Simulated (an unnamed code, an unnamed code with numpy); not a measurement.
# TiO2 (Anatase): band edges, effective masses and transport, part 3 of 3

Aim: where do the bands of TiO2 (Anatase) have their extrema, how heavy are electrons and holes, and what Seebeck coefficient follows?

unnamed code; DFT PBEsol, scalar-relativistic, plane waves, PAW; PAW set soft_1.

So far, gap on the ground-state mesh (eV): step 2 (a first look on a coarse mesh) 2.12; step 3 (relaxing cell and atoms, k-mesh 8×8×8, smearing width 0.02 eV) 2.15. The relaxed cell has a = 3.770, c = 9.555 Å (conventional setting).

**6. Locating the extrema**

An extremum need not lie on a mesh point. Small steps around each candidate give slope and curvature, and a Newton step moves towards the true extremum.

Contents of input.yaml:

```yaml
crystal:
  lattice:
    - [-1.8849165651, 1.8849165651, 4.7776328936]
    - [1.8849165651, -1.8849165651, 4.7776328936]
    - [1.8849165651, 1.8849165651, -4.7776328936]
  atoms:
    - { symbol: Ti, position: [0.0, 0.0, 0.0] }
    - { symbol: Ti, position: [0.75, 0.25, 0.5] }
    - { symbol: O, position: [0.2074839608, 0.2074839608, 0.0] }
    - { symbol: O, position: [0.9574839608, 0.4574839608, 0.5] }
    - { symbol: O, position: [0.5425160392, 0.0425160392, 0.5] }
    - { symbol: O, position: [0.7925160392, 0.7925160392, 0.0] }
kpoints:
  mp_grid: { grid: [8, 8, 8] }
hamiltonian:
  xc: pbesol
  pseudopotentials: { kind: paw, paw: { folder: soft_1 }, xc_functional: pbe }
scf:
  occupations: { method: gaussian, width: 0.01 }
  n_extra_bands: 12
output:
  eigenvalues: true
  eigenstates:
    kpoints:
      - [0.0, 0.0, 0.416666667]
      - [-0.022396109, 0.022396109, 0.439062776]
      - [0.022396109, -0.022396109, 0.439062776]
      - [0.056766643, 0.056766643, 0.359900023]
      - [0.0, 0.0, 0.448339548]
      - [-0.031672881, 0.031672881, 0.416666667]
      - [0.024303638, 0.055976519, 0.392363029]
      - [-0.055976519, -0.024303638, 0.472643186]
      - [0.055976519, 0.024303638, 0.392363029]
      - [-0.024303638, -0.055976519, 0.472643186]
      - [0.022396109, -0.022396109, 0.394270558]
      - [-0.022396109, 0.022396109, 0.394270558]
      - [-0.056766643, -0.056766643, 0.47343331]
      - [0.0, 0.0, 0.384993786]
      - [0.031672881, -0.031672881, 0.416666667]
      - [-0.024303638, -0.055976519, 0.440970305]
      - [0.055976519, 0.024303638, 0.360690148]
      - [-0.055976519, -0.024303638, 0.440970305]
      - [0.024303638, 0.055976519, 0.360690148]
basis:
  ecutwfc: 600.0
checkpoint:
  read: start.run
  write: ck
  compress: false
  write_wavefunctions: false
  write_every: 100000
```

The run is started by

```bash
$ dft run input.yaml --threads 4 --pin off --max-ram 16384MiB --backend cpu --events-out ev --progress --plain --runs-dir out
```

Numbers of over 12 decimals in the logs are rounded to 6 here.

Log:

```text
[...]
Crystal: 6 atoms, lattice volume = 67.898 Å³
Basis set: ecut = 600 eV, 2283 PW (Γ), FFT grids on a1+a3, a2+a3, a3
Bands: 36, of which v1, the nominal top of the filled ones, is band 24 counted from 1 (23 counted from 0)
Symmetry: 16 space group operations
[...]
k-points: 59 of 512
[...]
SCF iter   2: F=-7199.771060 eV  HF=-7199.771060 eV  |F-HF|=3.89e-10  |Δ(HF+E_count)|=   2.14e-7  Δρ=9.36e-7  dr2=5.36e-10  ethr=1.00e-12  ⟨swp⟩=5.5  Hψ=6564  notcnv=0
SCF 1 converged in 2 iterations: F = -7199.771060 eV  dr2 = 5.36e-10
[...]
SCF converged after 2 iterations
Free energy (F): -7199.771060 eV
[...]
Internal energy: -7199.771060 eV  (E = F + TS)
E sigma→0 (E₀):  -7199.771060 eV
Fermi energy:    8.219836 eV
[...]
--- Band table (eV; the first three rows and the last of 59) ---
  k-point 0: bands = [... 20 lower, 6.4115, 6.4115, 6.7139, 6.7139, 9.2957, 10.0445, 11.2461, 11.2461, ... 8 higher]
  k-point 1: bands = [... 20 lower, 6.0827, 6.0858, 6.4625, 6.8893, 9.9303, 10.1260, 10.6767, 10.9995, ... 8 higher]
  k-point 2: bands = [... 20 lower, 5.3688, 6.1944, 6.5898, 6.9456, 10.1618, 10.3432, 10.7377, 10.9471, ... 8 higher]
  k-point 58: bands = [... 20 lower, 5.9163, 5.9163, 7.0747, 7.0747, 9.6567, 9.6567, 11.0005, 11.0005, ... 8 higher]
```

The job ended after 2.3 s (4 threads of Arm Neoverse V2, shared host; peak memory 0.5 GiB; 8.6 s of CPU time).

**7. Search between mesh points**

input.yaml, the sections that differ from step 6:

```yaml
output:
  eigenvalues: true
  eigenstates:
    kpoints:
      - [0.0, 0.0, 0.436648831]
      - [-0.00746537, 0.00746537, 0.444114201]
      - [0.00746537, -0.00746537, 0.444114201]
      - [0.018922214, 0.018922214, 0.417726617]
      - [0.0, 0.0, 0.447206458]
      - [-0.010557627, 0.010557627, 0.436648831]
      - [0.008101213, 0.01865884, 0.428547618]
      - [-0.01865884, -0.008101213, 0.455307671]
      - [0.01865884, 0.008101213, 0.428547618]
      - [-0.008101213, -0.01865884, 0.455307671]
      - [0.00746537, -0.00746537, 0.429183461]
      - [-0.00746537, 0.00746537, 0.429183461]
      - [-0.018922214, -0.018922214, 0.455571045]
      - [0.0, 0.0, 0.426091204]
      - [0.010557627, -0.010557627, 0.436648831]
      - [-0.008101213, -0.01865884, 0.444750044]
      - [0.01865884, 0.008101213, 0.417989991]
      - [-0.01865884, -0.008101213, 0.444750044]
      - [0.008101213, 0.01865884, 0.417989991]
# crystal, kpoints, hamiltonian, scf, basis, checkpoint: as in step 6
```

Log:

```text
[...]
Crystal: 6 atoms, lattice volume = 67.898 Å³
Basis set: ecut = 600 eV, 2283 PW (Γ), FFT grids on a1+a3, a2+a3, a3
Bands: 36, of which v1, the nominal top of the filled ones, is band 24 counted from 1 (23 counted from 0)
Symmetry: 16 space group operations
[...]
k-points: 59 of 512
[...]
--- Band table (eV; the first three rows and the last of 59) ---
  k-point 0: bands = [... 20 lower, 6.4115, 6.4115, 6.7139, 6.7139, 9.2957, 10.0445, 11.2461, 11.2461, ... 8 higher]
  k-point 1: bands = [... 20 lower, 6.0827, 6.0858, 6.4625, 6.8893, 9.9303, 10.1260, 10.6767, 10.9995, ... 8 higher]
  k-point 2: bands = [... 20 lower, 5.3688, 6.1944, 6.5898, 6.9456, 10.1618, 10.3432, 10.7377, 10.9471, ... 8 higher]
  k-point 58: bands = [... 20 lower, 5.9163, 5.9163, 7.0747, 7.0747, 9.6567, 9.6567, 11.0005, 11.0005, ... 8 higher]
[key lines of the parts left out:]
SCF converged after 2 iterations
Free energy (F): -7199.771060 eV
Fermi energy:    8.219836 eV
```

The job ended after 2.3 s (4 threads; peak memory 0.5 GiB; 8.6 s of CPU time).

**8. Effective masses**

Central differences along 13 directions give the curvature at each extremum. Two step lengths are used, which the caption names.

input.yaml, the sections that differ from step 7:

```yaml
output:
  eigenvalues: true
  eigenstates:
    kpoints:
      - [0.0, 0.0, 0.0]
      - [-0.00239995, 0.00239995, 0.00239995]
      - [0.00239995, -0.00239995, 0.00239995]
      - [0.006083071, 0.006083071, -0.006083071]
      - [0.0, 0.0, 0.003394042]
      - [-0.003394042, 0.003394042, 0.0]
      - [0.00260436, 0.005998402, -0.00260436]
      - [-0.005998402, -0.00260436, 0.005998402]
      [... 151 more points cut here ...]
# crystal, kpoints, hamiltonian, scf, basis, checkpoint: as in step 7
```

Log:

```text
[...]
Crystal: 6 atoms, lattice volume = 67.898 Å³
Basis set: ecut = 600 eV, 2283 PW (Γ), FFT grids on a1+a3, a2+a3, a3
Bands: 36, of which v1, the nominal top of the filled ones, is band 24 counted from 1 (23 counted from 0)
Symmetry: 16 space group operations
[...]
k-points: 59 of 512
[...]
SCF iter   2: F=-7199.771060 eV  HF=-7199.771060 eV  |F-HF|=3.89e-10  |Δ(HF+E_count)|=   2.14e-7  Δρ=9.36e-7  dr2=5.36e-10  ethr=1.00e-12  ⟨swp⟩=5.5  Hψ=6564  notcnv=0
SCF 1 converged in 2 iterations: F = -7199.771060 eV  dr2 = 5.36e-10
[...]
SCF converged after 2 iterations
Free energy (F): -7199.771060 eV
[...]
Internal energy: -7199.771060 eV  (E = F + TS)
E sigma→0 (E₀):  -7199.771060 eV
Fermi energy:    8.219836 eV
[...]
--- Band table (eV; the first three rows and the last of 59) ---
  k-point 0: bands = [... 20 lower, 6.4115, 6.4115, 6.7139, 6.7139, 9.2957, 10.0445, 11.2461, 11.2461, ... 8 higher]
  k-point 1: bands = [... 20 lower, 6.0827, 6.0858, 6.4625, 6.8893, 9.9303, 10.1260, 10.6767, 10.9995, ... 8 higher]
  k-point 2: bands = [... 20 lower, 5.3688, 6.1944, 6.5898, 6.9456, 10.1618, 10.3432, 10.7377, 10.9471, ... 8 higher]
  k-point 58: bands = [... 20 lower, 5.9163, 5.9163, 7.0747, 7.0747, 9.6567, 9.6567, 11.0005, 11.0005, ... 8 higher]
```

It took 6.1 s on 4 threads; peak memory 0.56 GiB; 23 s of CPU time.

Numbers from this step:

```
gap                             : 2.110 eV
least direct gap at the extrema : 2.582 eV
```

Principal masses from central differences at 0.008 and 0.03 1/Å; none where several bands meet, where no mass tensor could be fitted or where the gap at the point is too small for a parabola. Band extrema:

| band | point | k1 | k2 | k3 | valleys in the zone | degeneracy | E - E_VBM (eV) | direct gap there (eV) | m1 (m_e) | m2 (m_e) | m3 (m_e) | DOS mass of one valley (m_e) | conductivity mass (m_e) | non-parabolicity (1/eV) |
| --- | --- | --- | --- | --- | --- | --- | --- | --- | --- | --- | --- | --- | --- | --- |
| conduction | Γ | 0 | 0 | 0 | 1 | 1 | 2.11 | 2.582 | 0.392 | 0.392 | 3.86 | 0.841 | 0.56 | - |
| valence | Γ-X 0.87 | 0 | 0 | 0.4357 | 4 | 1 | 0 | 3.235 | 0.9 | 1.72 | 2.27 | 1.52 | 1.41 | - |
| valence | M | -0.5 | -0.5 | -0.5 | 1 | 2 | -0.1112 | 2.582 | - | - | - | - | - | - |

Cartesian directions of the cell. Directional masses, by row:

| band | point | branch from the edge | offset from the edge (eV) | m along 100 (m_e) | m along 010 (m_e) | m along 001 (m_e) | m along 110 (m_e) | m along 101 (m_e) | m along 011 (m_e) | m along 111 (m_e) |
| --- | --- | --- | --- | --- | --- | --- | --- | --- | --- | --- |
| conduction | Γ | 1 | 0 | 0.392 | 0.392 | 3.83 | 0.392 | 0.713 | 0.713 | 0.56 |
| valence | Γ-X 0.87 | 1 | 0 | 1.96 | 1.96 | 0.899 | 1.72 | 1.23 | 1.23 | 1.32 |
| valence | M | 1 | 0 | 0.643 | 0.643 | 3.45 | 0.604 | 1.08 | 1.08 | 0.852 |
| valence | M | 2 | 0 | 0.572 | 0.572 | 3.45 | 0.604 | 0.984 | 0.984 | 0.819 |

Band alignment, in eV, zero at the valence-band maximum:

|  | energy (eV) |
| --- | --- |
| conduction Γ | 2.11 |
| valence Γ-X 0.87 | 0.00 |
| valence M | -0.11 |
| valence M | -0.11 |

The refined gap is 2.110 eV, 42 meV under the value on the ground-state mesh, which misses an extremum.

**9. Boltzmann transport at constant relaxation time**

The bands are interpolated by star functions and summed on a fine mesh. With rigid bands and one relaxation time τ, the Seebeck coefficient is free of τ and the conductivities scale with it.

This step: DFT PBEsol, scalar-relativistic, plane waves, PAW; PAW set soft_1 (unnamed code with numpy post-processing).

Numbers from this step:

```
hole density-of-states mass at 300 K     : 4.03 m_e, all valleys
electron density-of-states mass at 300 K : 0.881 m_e, all valleys; rough where light
gap used                                 : 2.110 eV
```

Rigid bands, constant relaxation time; rows that the mesh does not resolve are left out; y agrees with x. Transport, by row, the first 40 of 48 rows:

| T (K) | doping (cm^-3, + holes) | mu - E_VBM (eV) | S x (uV/K) | S z (uV/K) | sigma/tau x (1/(Ω m s)) | sigma/tau z (1/(Ω m s)) | kappa_e/tau x (W/(m K s)) | kappa_e/tau z (W/(m K s)) | S² sigma/tau x (W/(m K² s)) | S² sigma/tau z (W/(m K² s)) | R_H, B along z (cm³/C) | Lorenz number (1e-8 V²/K²) | conductivity mass (m_e) | minority/majority carriers | mean S with tau ~ 1/DOS (uV/K) |
| --- | --- | --- | --- | --- | --- | --- | --- | --- | --- | --- | --- | --- | --- | --- | --- |
| 300 | -1.00e21 | 2.46 | -28.4 | -4 | 4.80e19 | 4.07e18 | 3.44e14 | 2.70e13 | 3.88e10 | 66300000 | -0.0063 | 2.38 | 0.844 | 9.70e-43 | 0.2 |
| 300 | -3.00e20 | 2.281 | -60.2 | -56.9 | 1.77e19 | 1.80e18 | 1.21e14 | 1.22e13 | 6.41e10 | 5.82e9 | -0.0209 | 2.28 | 0.683 | 3.20e-39 | -32 |
| 300 | -1.00e20 | 2.189 | -112.3 | -111.1 | 6.30e18 | 6.58e17 | 3.97e13 | 4.07e12 | 7.94e10 | 8.13e9 | -0.0624 | 2.1 | 0.638 | 3.30e-37 | -76.3 |
| 300 | -3.00e19 | 2.132 | -194.1 | -193.6 | 1.94e18 | 2.04e17 | 1.14e13 | 1.18e12 | 7.33e10 | 7.63e9 | -0.208 | 1.95 | 0.62 | 1.00e-35 | -150.6 |
| 300 | -1.00e19 | 2.095 | -281.3 | -280.8 | 6.55e17 | 6.86e16 | 3.69e12 | 3.83e11 | 5.18e10 | 5.41e9 | -0.624 | 1.88 | 0.613 | 1.30e-34 | -234.3 |
| 300 | -3.00e18 | 2.061 | -382.3 | -381.8 | 1.97e17 | 2.07e16 | 1.10e12 | 1.14e11 | 2.88e10 | 3.01e9 | -2.08 | 1.85 | 0.611 | 1.60e-33 | -333.8 |
| 300 | -1.00e18 | 2.032 | -476.1 | -475.7 | 6.58e16 | 6.89e15 | 3.65e11 | 3.78e10 | 1.49e10 | 1.56e9 | -6.24 | 1.85 | 0.61 | 1.50e-32 | -427.2 |
| 300 | -1.00e17 | 1.972 | -674.2 | -673.7 | 6.58e15 | 6.90e14 | 3.64e10 | 3.78e9 | 2.99e9 | 3.13e8 | -62.4 | 1.84 | 0.61 | 1.50e-30 | -625 |
| 300 | 1.00e17 | 0.1968 | 872.5 | 864.8 | 1.39e15 | 2.54e15 | 9.05e9 | 1.27e10 | 1.06e9 | 1.90e9 | 59.2 | 1.93 | 1.59 | 1.50e-30 | 806.3 |
| 300 | 1.00e18 | 0.1373 | 674.2 | 666.4 | 1.39e16 | 2.54e16 | 9.05e10 | 1.27e11 | 6.33e9 | 1.13e10 | 5.92 | 1.93 | 1.59 | 1.50e-32 | 607.9 |
| 300 | 3.00e18 | 0.1088 | 579.6 | 571.9 | 4.18e16 | 7.60e16 | 2.72e11 | 3.82e11 | 1.40e10 | 2.49e10 | 1.98 | 1.93 | 1.59 | 1.70e-33 | 513.4 |
| 300 | 1.00e19 | 0.0774 | 476.4 | 468.4 | 1.39e17 | 2.53e17 | 9.07e11 | 1.27e12 | 3.16e10 | 5.55e10 | 0.593 | 1.94 | 1.59 | 1.50e-34 | 410 |
| 300 | 3.00e19 | 0.0481 | 383 | 374.7 | 4.16e17 | 7.56e17 | 2.73e12 | 3.82e12 | 6.10e10 | 1.06e11 | 0.198 | 1.95 | 1.6 | 1.60e-35 | 316.6 |
| 300 | 1.00e20 | 0.0142 | 284 | 274.1 | 1.36e18 | 2.49e18 | 9.19e12 | 1.27e13 | 1.10e11 | 1.87e11 | 0.06 | 1.99 | 1.62 | 1.30e-36 | 217 |
| 300 | 3.00e20 | -0.0218 | 202.5 | 187.7 | 3.95e18 | 7.18e18 | 2.81e13 | 3.75e13 | 1.62e11 | 2.53e11 | 0.0204 | 2.07 | 1.68 | 1.10e-37 | 134.2 |
| 300 | 1.00e21 | -0.0758 | 136.1 | 105.3 | 1.25e19 | 2.13e19 | 9.43e13 | 1.15e14 | 2.32e11 | 2.36e11 | 0.00631 | 2.18 | 1.83 | 4.00e-39 | 65.9 |
| 600 | -1.00e21 | 2.447 | -56.9 | -28.8 | 4.62e19 | 3.75e18 | 6.20e14 | 4.61e13 | 1.50e11 | 3.12e9 | -0.00636 | 2.23 | 0.879 | 1.90e-21 | -8.9 |
| 600 | -3.00e20 | 2.265 | -111.9 | -101.7 | 1.69e19 | 1.68e18 | 2.08e14 | 1.81e13 | 2.12e11 | 1.73e10 | -0.021 | 2.04 | 0.715 | 2.20e-19 | -65.6 |
| 600 | -1.00e20 | 2.162 | -185 | -178.7 | 5.99e18 | 6.12e17 | 6.88e13 | 6.34e12 | 2.05e11 | 1.95e10 | -0.0629 | 1.91 | 0.672 | 4.80e-18 | -135.4 |
| 600 | -3.00e19 | 2.081 | -279.7 | -274.6 | 1.84e18 | 1.89e17 | 2.03e13 | 1.90e12 | 1.44e11 | 1.43e10 | -0.209 | 1.84 | 0.656 | 7.70e-17 | -227.5 |
| 600 | -1.00e19 | 2.018 | -371.5 | -366.8 | 6.17e17 | 6.36e16 | 6.73e12 | 6.33e11 | 8.51e10 | 8.55e9 | -0.628 | 1.81 | 0.652 | 7.70e-16 | -318.4 |
| 600 | -3.00e18 | 1.954 | -474.3 | -469.6 | 1.85e17 | 1.91e16 | 2.01e12 | 1.90e11 | 4.17e10 | 4.22e9 | -2.09 | 1.8 | 0.65 | 8.90e-15 | -420.8 |
| 600 | -1.00e18 | 1.897 | -568.7 | -564.1 | 6.18e16 | 6.38e15 | 6.71e11 | 6.33e10 | 2.00e10 | 2.03e9 | -6.28 | 1.8 | 0.65 | 8.10e-14 | -515 |
| 600 | -1.00e17 | 1.778 | -767 | -762.4 | 6.19e15 | 6.39e14 | 6.71e10 | 6.33e9 | 3.64e9 | 3.71e8 | -62.8 | 1.8 | 0.65 | 8.10e-12 | -713.3 |
| 600 | 1.00e17 | 0.4571 | 1006 | 948.9 | 1.31e15 | 1.85e15 | 1.82e10 | 1.37e10 | 1.33e9 | 1.67e9 | 62.1 | 1.87 | 1.89 | 8.10e-12 | 905.6 |
| 600 | 1.00e18 | 0.338 | 807.9 | 750.5 | 1.31e16 | 1.85e16 | 1.82e11 | 1.37e11 | 8.55e9 | 1.04e10 | 6.21 | 1.87 | 1.89 | 8.10e-14 | 707.2 |
| 600 | 3.00e18 | 0.2812 | 713.3 | 655.8 | 3.93e16 | 5.55e16 | 5.45e11 | 4.11e11 | 2.00e10 | 2.39e10 | 2.07 | 1.87 | 1.89 | 9.00e-15 | 612.6 |
| 600 | 1.00e19 | 0.2188 | 609.7 | 552.2 | 1.31e17 | 1.85e17 | 1.82e12 | 1.37e12 | 4.87e10 | 5.64e10 | 0.621 | 1.87 | 1.89 | 8.10e-16 | 509 |
| 600 | 3.00e19 | 0.1616 | 515.5 | 457.7 | 3.92e17 | 5.53e17 | 5.44e12 | 4.10e12 | 1.04e11 | 1.16e11 | 0.207 | 1.87 | 1.9 | 8.90e-17 | 414.8 |
| 600 | 1.00e20 | 0.0978 | 413.5 | 354.8 | 1.31e18 | 1.82e18 | 1.81e13 | 1.36e13 | 2.23e11 | 2.29e11 | 0.0622 | 1.87 | 1.91 | 7.80e-18 | 312.8 |
| 600 | 3.00e20 | 0.0368 | 323.4 | 262.2 | 3.90e18 | 5.30e18 | 5.38e13 | 4.00e13 | 4.08e11 | 3.65e11 | 0.0208 | 1.88 | 1.93 | 8.00e-19 | 222.8 |
| 600 | 1.00e21 | -0.039 | 232.6 | 164.8 | 1.30e19 | 1.59e19 | 1.74e14 | 1.25e14 | 7.01e11 | 4.33e11 | 0.00627 | 1.89 | 2.02 | 5.50e-20 | 134.1 |
| 900 | -1.00e21 | 2.425 | -85 | -55.7 | 4.33e19 | 3.41e18 | 8.09e14 | 5.90e13 | 3.13e11 | 1.06e10 | -0.00653 | 2.07 | 0.94 | 3.90e-14 | -22.7 |
| 900 | -3.00e20 | 2.236 | -153.6 | -134.6 | 1.57e19 | 1.48e18 | 2.69e14 | 2.06e13 | 3.71e11 | 2.68e10 | -0.0215 | 1.89 | 0.77 | 1.50e-12 | -95.5 |
| 900 | -1.00e20 | 2.115 | -234.9 | -220.1 | 5.56e18 | 5.43e17 | 9.06e13 | 7.21e12 | 3.07e11 | 2.63e10 | -0.064 | 1.8 | 0.725 | 2.10e-11 | -176.4 |
| 900 | -3.00e19 | 2.008 | -333.4 | -320.1 | 1.70e18 | 1.68e17 | 2.72e13 | 2.19e12 | 1.89e11 | 1.73e10 | -0.213 | 1.76 | 0.71 | 2.80e-10 | -274.3 |
| 900 | -1.00e19 | 1.919 | -426.5 | -413.6 | 5.71e17 | 5.66e16 | 9.05e12 | 7.33e11 | 1.04e11 | 9.69e9 | -0.638 | 1.74 | 0.705 | 2.70e-9 | -367.2 |
| 900 | -3.00e18 | 1.824 | -529.7 | -517 | 1.72e17 | 1.70e16 | 2.71e12 | 2.20e11 | 4.82e10 | 4.56e9 | -2.13 | 1.74 | 0.704 | 3.00e-8 | -470.3 |
| 900 | -1.00e18 | 1.738 | -624.2 | -611.5 | 5.73e16 | 5.69e15 | 9.04e11 | 7.34e10 | 2.23e10 | 2.13e9 | -6.38 | 1.74 | 0.703 | 2.70e-7 | -564.7 |
| 900 | -1.00e17 | 1.56 | -822.5 | -809.7 | 5.73e15 | 5.69e14 | 9.07e10 | 7.58e9 | 3.88e9 | 3.73e8 | -63.8 | 1.75 | 0.703 | 2.70e-5 | -763.1 |

Mean of the diagonal. Seebeck coefficient against p-type doping:

| p-type doping (cm^-3) | 300 K (μV/K) | 600 K (μV/K) | 900 K (μV/K) |
| --- | --- | --- | --- |
| 1.0e17 | 870 | 987 | 1045 |
| 1.0e18 | 672 | 789 | 847 |
| 3.0e18 | 577 | 694 | 752 |
| 1.0e19 | 474 | 590 | 649 |
| 3.0e19 | 380 | 496 | 554 |
| 1.0e20 | 281 | 394 | 451 |
| 3.0e20 | 198 | 303 | 358 |
| 1.0e21 | 126 | 210 | 258 |

The density of states has structure finer than the step of the table below, so its rows give means over 0.2 eV, whole bins alone (the curve runs from -1.5 to 3.6 eV). Peaks (eV: height): -1.02: 7.07, -0.84: 8.17, -0.70: 9.05, 2.98: 6.29, 3.26: 12.5.

Table of density of states by energy, zero at the valence-band maximum; means over each step:

| energy (eV) | density of states (states/eV/cell) |
| --- | --- |
| -1.4 | 4.26 |
| -1.2 | 3.84 |
| -1.0 | 5.78 |
| -0.8 | 6.60 |
| -0.6 | 6.93 |
| -0.4 | 4.86 |
| -0.2 | 3.44 |
| 0.0 | 0.434 |
| 0.2 | 0 |
| 0.4 | 0 |
| 0.6 | 0 |
| 0.8 | 0 |
| 1.0 | 0 |
| 1.2 | 0 |
| 1.4 | 0 |
| 1.6 | 0 |
| 1.8 | 0 |
| 2.0 | 0 |
| 2.2 | 0.116 |
| 2.4 | 0.296 |
| 2.6 | 0.607 |
| 2.8 | 1.36 |
| 3.0 | 4.22 |
| 3.2 | 8.43 |
| 3.4 | 6.34 |

Settings: bands on 12×12×12 points, 1020 star functions (5 a point), sums on 77×77×99; no shift of the gap.

The thermal density-of-states mass of electrons, 0.88 mₑ, agrees with 0.84 mₑ from the curvature and the valley count.

**10. What came out**

* gap: 2.110 eV, indirect
* valence-band maximum: Γ–X at 0.87
* conduction-band minimum: Γ
* electron masses (mₑ): 0.392, 0.392, 3.86
* hole masses (mₑ): 0.9, 1.72, 2.27
* hole valleys: 4
* Seebeck coefficient at 300 K, n-type 1e19 cm⁻³ (x, y, z): -281, -281, -281 µV/K
* Seebeck coefficient at 300 K, p-type 1e19 cm⁻³ (x, y, z): 476, 476, 468 µV/K

TiO2 (Anatase) has an indirect gap of 2.11 eV at this level, from Γ–X at 0.87 to Γ, with conductivity masses of 0.56 mₑ (from the curvature) for electrons and 1.4 mₑ for holes. The conduction valley is strongly anisotropic: its heaviest mass is 9.8 times its lightest. At 1e20 cm⁻³ and 300 K the power factor over τ is larger for holes, by a factor of 2.4; equal relaxation times are assumed, which favours heavy bands. Between 1e17 and 1e18 cm⁻³ the Seebeck coefficient of holes falls by 198 µV/K, the (k/e) ln 10 = 198 µV/K a decade of a non-degenerate gas. Semilocal functionals usually give gaps that are too small, and light masses that are too light along with them. The PAW files were made for PBE, whichever functional acts on the valence electrons.

Computed beside measured:

| quantity | measured | PBEsol |
| --- | --- | --- |
| band gap (least gap) (eV) | 3.261 | 2.11 (-1.15 eV) |

Measured values from pmc:11477903 (2024).

Verdict: The band gap is off by -1.15 eV: a clear miss. Local and semilocal functionals usually give gaps below the measured ones. An optical gap can lie under the band gap by the exciton's binding. Zero-point and thermal motion shift the measured gap.

[Launcher and loader lines and one remark on files are left out of these logs.]

[Logs are printed without paths, hosts, clocks, repeated set-up lines and the standing remarks that a program may print on its own settings, such as how far it seeks lower states.]

[Hosts, paths, dates, database ids (printed as entryN), source tags and the programs' standing remarks are cut or masked in the printed files.]
